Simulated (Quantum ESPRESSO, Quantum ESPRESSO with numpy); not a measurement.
# AlP: deformation potentials from strained cells, part 2 of 2

Wanted: volume and shear deformation potentials of AlP, with elastic constants from the same runs.

Quantum ESPRESSO 7.5; DFT LDA, scalar-relativistic, plane waves, GBRV ultrasoft pseudopotentials.

So far. Step 6 (Ground state of the strained cell: uniform, -1 %): The run ends at a pressure of 1.91 GPa. Step 8 (Ground state of the strained cell: along z, +1 %): The run ends at a pressure of -1.71 GPa.

The database entry behind the starting cell differs from later determinations by our own check (0.1 to 0.3 % short, probably kX units), so it need not match the best structure at ambient conditions.

## (10) Ground state of the strained cell: along z, -1 %

The same strain reversed: the difference of the two runs gives the linear term.

The cell differs from the one that the last finished run ended in (a 3.874 → 3.835 Å, b 3.874 → 3.835 Å, α 60.2 → 59.8°, β 60.2 → 59.8°, γ 59.7 → 60.3°).

Input file scf.in:

```
&control
   calculation = 'scf'
   prefix = 'x'
   outdir = './tmp'
   pseudo_dir = './pseudo'
   tprnfor = .true.
   tstress = .true.
/
&system
   ibrav = 0
   nat = 2
   ntyp = 2
   ecutwfc = 40.0
   ecutrho = 240.0
   occupations = 'fixed'
   nbnd = 6
/
&electrons
   conv_thr = 1.0d-10
   mixing_beta = 0.7
   electron_maxstep = 100
/
ATOMIC_SPECIES
 Al     26.9815  Al.upf
 P      30.9738  P.upf
CELL_PARAMETERS angstrom
     0.000000000    2.725500000    2.698245000
     2.725500000    0.000000000    2.698245000
     2.725500000    2.725500000    0.000000000
ATOMIC_POSITIONS crystal
 Al     0.000000000   0.000000000   0.000000000
 P      0.250000000   0.250000000   0.250000000
K_POINTS automatic
 6 6 6 0 0 0
```

Launch:

```sh
$ OMP_NUM_THREADS=1 mpirun -n 4 pw.x -nk 4 -in scf.in > scf.out
```

Log:

```text
[banner, memory and clock lines left out]
Program PWSCF v.7.5

     Message from routine setup:
     using ibrav=0 with symmetry is DISCOURAGED, use correct ibrav instead

     G-vector sticks info

     bravais-lattice index     =            0
     lattice parameter (alat)  =       7.2475  a.u.
     unit-cell volume          =     270.5206 (a.u.)^3
     number of atoms/cell      =            2
     number of atomic types    =            2
     number of electrons       =         8.00
[...]
atom    2 type  2   force =     0.00000000    0.00000000    0.00000000

     Total force =     0.000000     Total SCF correction =     0.000000

     Computing stress (Cartesian axis) and pressure

          total   stress  (Ry/bohr**3)                   (kbar)     P=        0.18
[...]
-0.00000000  -0.00001311   0.00000000           -0.00       -1.93        0.00
   0.00000000  -0.00000000   0.00002989            0.00       -0.00        4.40

     XML data file, charge density, pseudopotentials, collected wavefunctions
[key lines of the parts left out:]
!    total energy              =     -22.29265216 Ry
convergence has been achieved in   9 iterations
```

The job ended after 2.6 s (4 MPI ranks of Intel Xeon Platinum 8488C (Sapphire Rapids), shared host; peak memory 0.28 GiB; 9.5 s of CPU time).

The run ends at a pressure of 0.02 GPa.

## (11) Strained cell: along z, -1 %

Input file bands.in:

```
&control
  verbosity = 'high'
   calculation = 'bands'
   prefix = 'x'
   outdir = './tmp'
   pseudo_dir = './pseudo'
/
&system
  nbnd = 12
   ibrav = 0
   nat = 2
   ntyp = 2
   ecutwfc = 40.0
   ecutrho = 240.0
   occupations = 'fixed'
/
&electrons
  diago_full_acc = .true.
  diago_thr_init = 1.0d-9
   conv_thr = 1.0d-10
   mixing_beta = 0.7
   electron_maxstep = 100
/
ATOMIC_SPECIES
 Al     26.9815  Al.upf
 P      30.9738  P.upf
CELL_PARAMETERS angstrom
     0.000000000    2.725500000    2.698245000
     2.725500000    0.000000000    2.698245000
     2.725500000    2.725500000    0.000000000
ATOMIC_POSITIONS crystal
 Al     0.000000000   0.000000000   0.000000000
 P      0.250000000   0.250000000   0.250000000
K_POINTS crystal
 4
   0.000000000  0.500000000  0.500000000 1
   0.500000000  0.000000000  0.500000000 1
   0.500000000  0.500000000  0.000000000 1
   0.000000000  0.000000000  0.000000000 1
```

Launch:

```sh
$ OMP_NUM_THREADS=1 mpirun -n 4 pw.x -nk 4 -in bands.in > bands.out
```

Log:

```text
[banner, memory and clock lines left out]
Program PWSCF v.7.5

     Atomic positions and unit cell read from directory:
     ./tmp/x.save/

     Message from routine setup:
     using ibrav=0 with symmetry is DISCOURAGED, use correct ibrav instead

     G-vector sticks info

     bravais-lattice index     =            0
     lattice parameter (alat)  =       7.2475  a.u.
     unit-cell volume          =     270.5206 (a.u.)^3
     number of atoms/cell      =            2
     number of atomic types    =            2
     number of electrons       =         8.00
[...]
-4.2342  -0.4767   2.8298   2.8309   6.4081   7.3212  15.8578  16.0281
    16.8629  16.9275  17.0522  17.8423

          k = 0.0000 0.7036 0.0000 (  1150 PWs)   bands (ev):

    -4.2342  -0.4767   2.8298   2.8309   6.4081   7.3212  15.8578  16.0281
    16.8629  16.9275  17.0522  17.8423

          k = 0.0000 0.0000 0.7107 (  1162 PWs)   bands (ev):

    -4.1956  -0.4062   2.7589   2.7589   6.3545   7.2289  15.9267  15.9267
    16.9662  17.0145  17.0145  17.8090

          k = 0.0000 0.0000 0.0000 (  1179 PWs)   bands (ev):

    -6.6491   4.9634   4.9634   5.0108   8.1732   9.4338   9.4462   9.4462
    13.6967  13.8774  14.9524  17.0229

     XML data file, pseudopotentials, collected wavefunctions
```

Elapsed: 1.8 s, on 4 MPI ranks; peak memory 0.28 GiB.

From the highest filled level of the list; bands 1 to 4 are filled. Levels at the listed points:

```
 k1   k2   k3  band 2 (eV)  band 3 (eV)  band 4 (eV)  band 5 (eV)  band 6 (eV)  band 7 (eV)
  0  0.5  0.5       -5.487       -2.181        -2.18        1.397         2.31        10.85
0.5    0  0.5       -5.487       -2.181        -2.18        1.397         2.31        10.85
0.5  0.5    0       -5.417       -2.252       -2.252        1.344        2.218        10.92
  0    0    0      -0.0474      -0.0474            0        3.162        4.423        4.435
```

## (12) Ground state of the strained cell: shear along [111], +1 %

A shear along [111] gives the trigonal potential and C44. The ions follow it, since the sublattices can shift against each other.

The cell differs from the one that the last finished run ended in (a 3.835 → 3.893 Å, b 3.835 → 3.893 Å, c 3.854 → 3.893 Å, α 59.8 → 58.7°, β 59.8 → 58.7°, γ 60.3 → 58.7°).

Input file relax.in:

```
&control
   calculation = 'relax'
   prefix = 'x'
   outdir = './tmp'
   pseudo_dir = './pseudo'
   tprnfor = .true.
   tstress = .true.
   forc_conv_thr = 1.5d-04
   etot_conv_thr = 1.0d-06
   nstep = 40
/
&system
   ibrav = 0
   nat = 2
   ntyp = 2
   ecutwfc = 40.0
   ecutrho = 240.0
   occupations = 'fixed'
   nbnd = 6
/
&electrons
   conv_thr = 1.0d-10
   mixing_beta = 0.7
   electron_maxstep = 100
/
&ions
/
ATOMIC_SPECIES
 Al     26.9815  Al.upf
 P      30.9738  P.upf
CELL_PARAMETERS angstrom
     0.054510000    2.752755000    2.752755000
     2.752755000    0.054510000    2.752755000
     2.752755000    2.752755000    0.054510000
ATOMIC_POSITIONS crystal
 Al     0.000000000   0.000000000   0.000000000
 P      0.250000000   0.250000000   0.250000000
K_POINTS automatic
 6 6 6 0 0 0
```

Launch:

```sh
$ OMP_NUM_THREADS=1 mpirun -n 4 pw.x -nk 4 -in relax.in > relax.out
```

Log:

```text
[banner, memory and clock lines left out]
Program PWSCF v.7.5

     Message from routine setup:
     using ibrav=0 with symmetry is DISCOURAGED, use correct ibrav instead

     G-vector sticks info

     bravais-lattice index     =            0
     lattice parameter (alat)  =       7.3574  a.u.
     unit-cell volume          =     273.1717 (a.u.)^3
     number of atoms/cell      =            2
     number of atomic types    =            2
     number of electrons       =         8.00
[...]
Gradient error          =      4.0E-07 Ry/Bohr

     bfgs converged in   5 scf cycles and   4 bfgs steps
     (criteria: energy <  1.0E-06 Ry, force <  1.5E-04 Ry/Bohr)

     End of BFGS Geometry Optimization

     Final energy             =     -22.2919323634 Ry

     File ./tmp/x.bfgs deleted, as requested
Begin final coordinates

ATOMIC_POSITIONS (crystal)
Al               0.0014071217        0.0014071217        0.0014071217
P                0.2485928783        0.2485928783        0.2485928783
End final coordinates

     XML data file, charge density, pseudopotentials, collected wavefunctions
[key lines of the parts left out:]
!    total energy              =     -22.29193236 Ry
convergence has been achieved in   4 iterations
```

It took 6 s on 4 MPI ranks; peak memory 0.28 GiB; 23 s of CPU time.

The relaxation ends 1.8 meV an atom lower, with a largest force of 1.8e-5 eV/Å.

## (13) Strained cell: shear along [111], +1 %

bands.in, as its differences from that of step 11:

```diff
@@ -27,8 +27,8 @@
 CELL_PARAMETERS angstrom
-     0.000000000    2.725500000    2.698245000
-     2.725500000    0.000000000    2.698245000
-     2.725500000    2.725500000    0.000000000
+     0.054510000    2.752755000    2.752755000
+     2.752755000    0.054510000    2.752755000
+     2.752755000    2.752755000    0.054510000
 ATOMIC_POSITIONS crystal
- Al     0.000000000   0.000000000   0.000000000
- P      0.250000000   0.250000000   0.250000000
+ Al     0.001407122   0.001407122   0.001407122
+ P      0.248592878   0.248592878   0.248592878
 K_POINTS crystal
```

Launch:

```sh
$ OMP_NUM_THREADS=1 mpirun -n 4 pw.x -nk 4 -in bands.in > bands.out
```

Log:

```text
[banner, memory and clock lines left out]
Program PWSCF v.7.5

     Atomic positions and unit cell read from directory:
     ./tmp/x.save/

     Message from routine setup:
     using ibrav=0 with symmetry is DISCOURAGED, use correct ibrav instead

     G-vector sticks info

     bravais-lattice index     =            0
     lattice parameter (alat)  =       7.3574  a.u.
     unit-cell volume          =     273.1717 (a.u.)^3
     number of atoms/cell      =            2
     number of atomic types    =            2
     number of electrons       =         8.00
[...]
-4.2898  -0.5109   2.6175   2.8574   6.2920   7.2249  15.6985  15.7062
    16.7434  16.8175  16.8806  17.7690

          k =-0.0071 0.7144-0.0071 (  1166 PWs)   bands (ev):

    -4.2898  -0.5109   2.6175   2.8574   6.2920   7.2249  15.6985  15.7062
    16.7434  16.8175  16.8806  17.7690

          k =-0.0071-0.0071 0.7144 (  1166 PWs)   bands (ev):

    -4.2898  -0.5109   2.6175   2.8574   6.2920   7.2249  15.6985  15.7062
    16.7434  16.8175  16.8806  17.7690

          k = 0.0000 0.0000 0.0000 (  1183 PWs)   bands (ev):

    -6.6850   4.7174   4.9736   4.9736   7.9143   9.1775   9.4632   9.4632
    13.6902  13.6902  14.7991  16.9811

     XML data file, pseudopotentials, collected wavefunctions
```

Elapsed: 1.7 s, on 4 MPI ranks; peak memory 0.28 GiB; 6.1 s of CPU time.

From the highest filled level of the list; bands 1 to 4 are filled. Levels at the listed points:

```
 k1   k2   k3  band 2 (eV)  band 3 (eV)  band 4 (eV)  band 5 (eV)  band 6 (eV)  band 7 (eV)
  0  0.5  0.5       -5.484       -2.356       -2.116        1.318        2.251        10.72
0.5    0  0.5       -5.484       -2.356       -2.116        1.318        2.251        10.72
0.5  0.5    0       -5.484       -2.356       -2.116        1.318        2.251        10.72
  0    0    0      -0.2561            0            0        2.941        4.204         4.49
```

## (14) Ground state of the strained cell: shear along [111], -1 %

The opposite sign, so that central differences cancel the even orders.

The cell differs from the one that the last finished run ended in (a 3.893 → 3.816 Å, b 3.893 → 3.816 Å, c 3.893 → 3.816 Å, α 58.7 → 61.3°, β 58.7 → 61.3°, γ 58.7 → 61.3°).

relax.in, as its differences from that of step 12:

```diff
@@ -31,5 +31,5 @@
 CELL_PARAMETERS angstrom
-     0.054510000    2.752755000    2.752755000
-     2.752755000    0.054510000    2.752755000
-     2.752755000    2.752755000    0.054510000
+    -0.054510000    2.698245000    2.698245000
+     2.698245000   -0.054510000    2.698245000
+     2.698245000    2.698245000   -0.054510000
 ATOMIC_POSITIONS crystal
```

Launch:

```sh
$ OMP_NUM_THREADS=1 mpirun -n 4 pw.x -nk 4 -in relax.in > relax.out
```

Log:

```text
[banner, memory and clock lines left out]
Program PWSCF v.7.5

     Message from routine setup:
     using ibrav=0 with symmetry is DISCOURAGED, use correct ibrav instead

     G-vector sticks info

     bravais-lattice index     =            0
     lattice parameter (alat)  =       7.2117  a.u.
     unit-cell volume          =     273.1706 (a.u.)^3
     number of atoms/cell      =            2
     number of atomic types    =            2
     number of electrons       =         8.00
[...]
Gradient error          =      6.7E-06 Ry/Bohr

     bfgs converged in   5 scf cycles and   4 bfgs steps
     (criteria: energy <  1.0E-06 Ry, force <  1.5E-04 Ry/Bohr)

     End of BFGS Geometry Optimization

     Final energy             =     -22.2919362770 Ry

     File ./tmp/x.bfgs deleted, as requested
Begin final coordinates

ATOMIC_POSITIONS (crystal)
Al              -0.0015745147       -0.0015745147       -0.0015745147
P                0.2515745147        0.2515745147        0.2515745147
End final coordinates

     XML data file, charge density, pseudopotentials, collected wavefunctions
[key lines of the parts left out:]
!    total energy              =     -22.29193628 Ry
convergence has been achieved in   3 iterations
```

It took 5.4 s on 4 MPI ranks; peak memory 0.28 GiB.

The relaxation ends 2.3 meV an atom lower, with a largest force of 3.0e-4 eV/Å.

## (15) Strained cell: shear along [111], -1 %

bands.in, as its differences from that of step 13:

```diff
@@ -27,8 +27,8 @@
 CELL_PARAMETERS angstrom
-     0.054510000    2.752755000    2.752755000
-     2.752755000    0.054510000    2.752755000
-     2.752755000    2.752755000    0.054510000
+    -0.054510000    2.698245000    2.698245000
+     2.698245000   -0.054510000    2.698245000
+     2.698245000    2.698245000   -0.054510000
 ATOMIC_POSITIONS crystal
- Al     0.001407122   0.001407122   0.001407122
- P      0.248592878   0.248592878   0.248592878
+ Al    -0.001574515  -0.001574515  -0.001574515
+ P      0.251574515   0.251574515   0.251574515
 K_POINTS crystal
```

Launch:

```sh
$ OMP_NUM_THREADS=1 mpirun -n 4 pw.x -nk 4 -in bands.in > bands.out
```

Log:

```text
[banner, memory and clock lines left out]
Program PWSCF v.7.5

     Atomic positions and unit cell read from directory:
     ./tmp/x.save/

     Message from routine setup:
     using ibrav=0 with symmetry is DISCOURAGED, use correct ibrav instead

     G-vector sticks info

     bravais-lattice index     =            0
     lattice parameter (alat)  =       7.2117  a.u.
     unit-cell volume          =     273.1706 (a.u.)^3
     number of atoms/cell      =            2
     number of atomic types    =            2
     number of electrons       =         8.00
[...]
-4.2896  -0.5107   2.6136   2.8617   6.2906   7.2264  15.6419  15.7714
    16.7234  16.8196  16.8865  17.7726

          k = 0.0071 0.7002 0.0071 (  1158 PWs)   bands (ev):

    -4.2896  -0.5107   2.6136   2.8617   6.2906   7.2264  15.6419  15.7714
    16.7234  16.8196  16.8865  17.7726

          k = 0.0071 0.0071 0.7002 (  1158 PWs)   bands (ev):

    -4.2896  -0.5107   2.6136   2.8617   6.2906   7.2264  15.6419  15.7714
    16.7234  16.8196  16.8865  17.7726

          k = 0.0000 0.0000 0.0000 (  1193 PWs)   bands (ev):

    -6.6848   4.8076   4.8076   5.0491   7.9374   9.2155   9.2155   9.6501
    13.6905  13.6905  14.7994  16.9810

     XML data file, pseudopotentials, collected wavefunctions
```

Run time: 1.7 s. Hardware: 4 MPI ranks; peak memory 0.28 GiB; 6 s of CPU time.

From the highest filled level of the list; bands 1 to 4 are filled. Levels at the listed points:

```
 k1   k2   k3  band 2 (eV)  band 3 (eV)  band 4 (eV)  band 5 (eV)  band 6 (eV)  band 7 (eV)
  0  0.5  0.5        -5.56       -2.436       -2.188        1.242        2.177        10.59
0.5    0  0.5        -5.56       -2.436       -2.188        1.242        2.177        10.59
0.5  0.5    0        -5.56       -2.436       -2.188        1.242        2.177        10.59
  0    0    0      -0.2415      -0.2415            0        2.888        4.166        4.166
```

## (16) Deformation potentials

Levels of different cells share no zero. Differences between bands need none; single edges are taken against the potential at the nuclei.

This step: DFT LDA, scalar-relativistic, plane waves, GBRV ultrasoft pseudopotentials (Quantum ESPRESSO with numpy post-processing).

This step gave:

```yaml
bulk_modulus: 86.7 GPa
conduction_volume_potential: 3.962 eV, from the electrostatic potential at the nuclei
valence_volume_potential: 2.063 eV, from the electrostatic potential at the nuclei
c11: 129.8 GPa
c12: 64.9 GPa
c44: 61.7 GPa
shear_deformation_potential_b: -1.593 eV (Bir-Pikus, valence band at Γ)
shear_deformation_potential_d: -4.789 eV (Bir-Pikus, valence band at Γ)
u_of_the_x_valleys: 5.305 eV, Herring-Vogt Xi_u of that conduction valley
effective_acoustic_potentials: 5.45, 6.87 eV, electrons and holes, as the scattering model takes them: the volume part, with a shear part where a uniaxial potential or b and d were obtained; below cubic symmetry the r.m.s. over the strain directions that were run, each counted once
volume_deformation_potential_of_the_gap: 1.9 eV, dE_gap/dlnV
pressure_coefficient_of_the_gap: -21.9 meV/GPa
```

Central differences at +-0.01; hydro per unit volume strain; trig: xy = yz = xz; mean over a degenerate set; potential at the nuclei: smooth potential under a Gaussian of 0.2 Å, mean over atoms; neither reference gives absolute potentials. Deformation, by row:

```
strain        band  point  kx (Å⁻¹)  ky (Å⁻¹)  kz (Å⁻¹)  dE/d(strain), from the electrostatic potential at the nuclei (eV)  the same from the deepest semicore band (eV)  lowest branch less the mean (eV)  highest branch less the mean (eV)
 hydro  conduction      X    -1.153         0         0                                                              3.962                                             -                                 -                                  -
 hydro     valence      Γ         0         0         0                                                              2.063                                             -                                 0                                  0
    zz  conduction      X    -1.153         0         0                                                              2.192                                             -                                 -                                  -
    zz  conduction      X         0         0    -1.153                                                              7.497                                             -                                 -                                  -
    zz     valence      Γ         0         0         0                                                              2.063                                             -                            -3.186                              1.593
  trig  conduction      X    -1.153         0         0                                                              0.065                                             -                                 -                                  -
  trig     valence      Γ         0         0         0                                                             -0.002                                             -                            -16.59                              8.294
```

One per cent more volume, by uniform scaling, moves the gap of 1.43 eV by +19 meV.

## (17) Outcome

```json
{"bulk modulus": "86.7 GPa", "conduction volume potential": "3.962 eV, from the electrostatic potential at the nuclei", "valence volume potential": "2.063 eV, from the electrostatic potential at the nuclei", "C11": "129.8 GPa", "C12": "64.9 GPa", "C44": "61.7 GPa", "shear deformation potential b": "-1.593 eV (Bir-Pikus, valence band at Γ)", "shear deformation potential d": "-4.789 eV (Bir-Pikus, valence band at Γ)", "Ξu of the X valleys": "5.305 eV, Herring-Vogt Xi_u of that conduction valley", "effective acoustic potentials": "5.45, 6.87 eV, electrons and holes, as the scattering model takes them: the volume part, with a shear part where a uniaxial potential or b and d were obtained; below cubic symmetry the r.m.s. over the strain directions that were run, each counted once", "volume deformation potential of the gap": "1.9 eV, dE_gap/dlnV", "pressure coefficient of the gap": "-21.9 meV/GPa"}
```

**Reading.** The gap changes by 1.90 eV per unit of uniform volume strain, and by -22 meV per GPa of hydrostatic pressure. Uniform shrinking of the cell narrows the gap. A stretch along a cube axis splits the equivalent conduction valleys, which repopulates them and changes the conductivity mass. Differences between bands need no reference. Shifts of a single edge depend on the reference, and the one used here is not absolute. Without spin–orbit coupling the valence top is threefold; the coupling would split off one band and change the heavy-hole masses.

[Launcher and loader lines and one remark on files are left out of these logs.]

[Logs are printed without paths, hosts, clocks, repeated set-up lines and the standing remarks that a program may print on its own settings, such as how far it seeks lower states.]

[Hosts, paths, dates, database ids (printed as entryN), source tags and the programs' standing remarks are cut or masked in the printed files.]
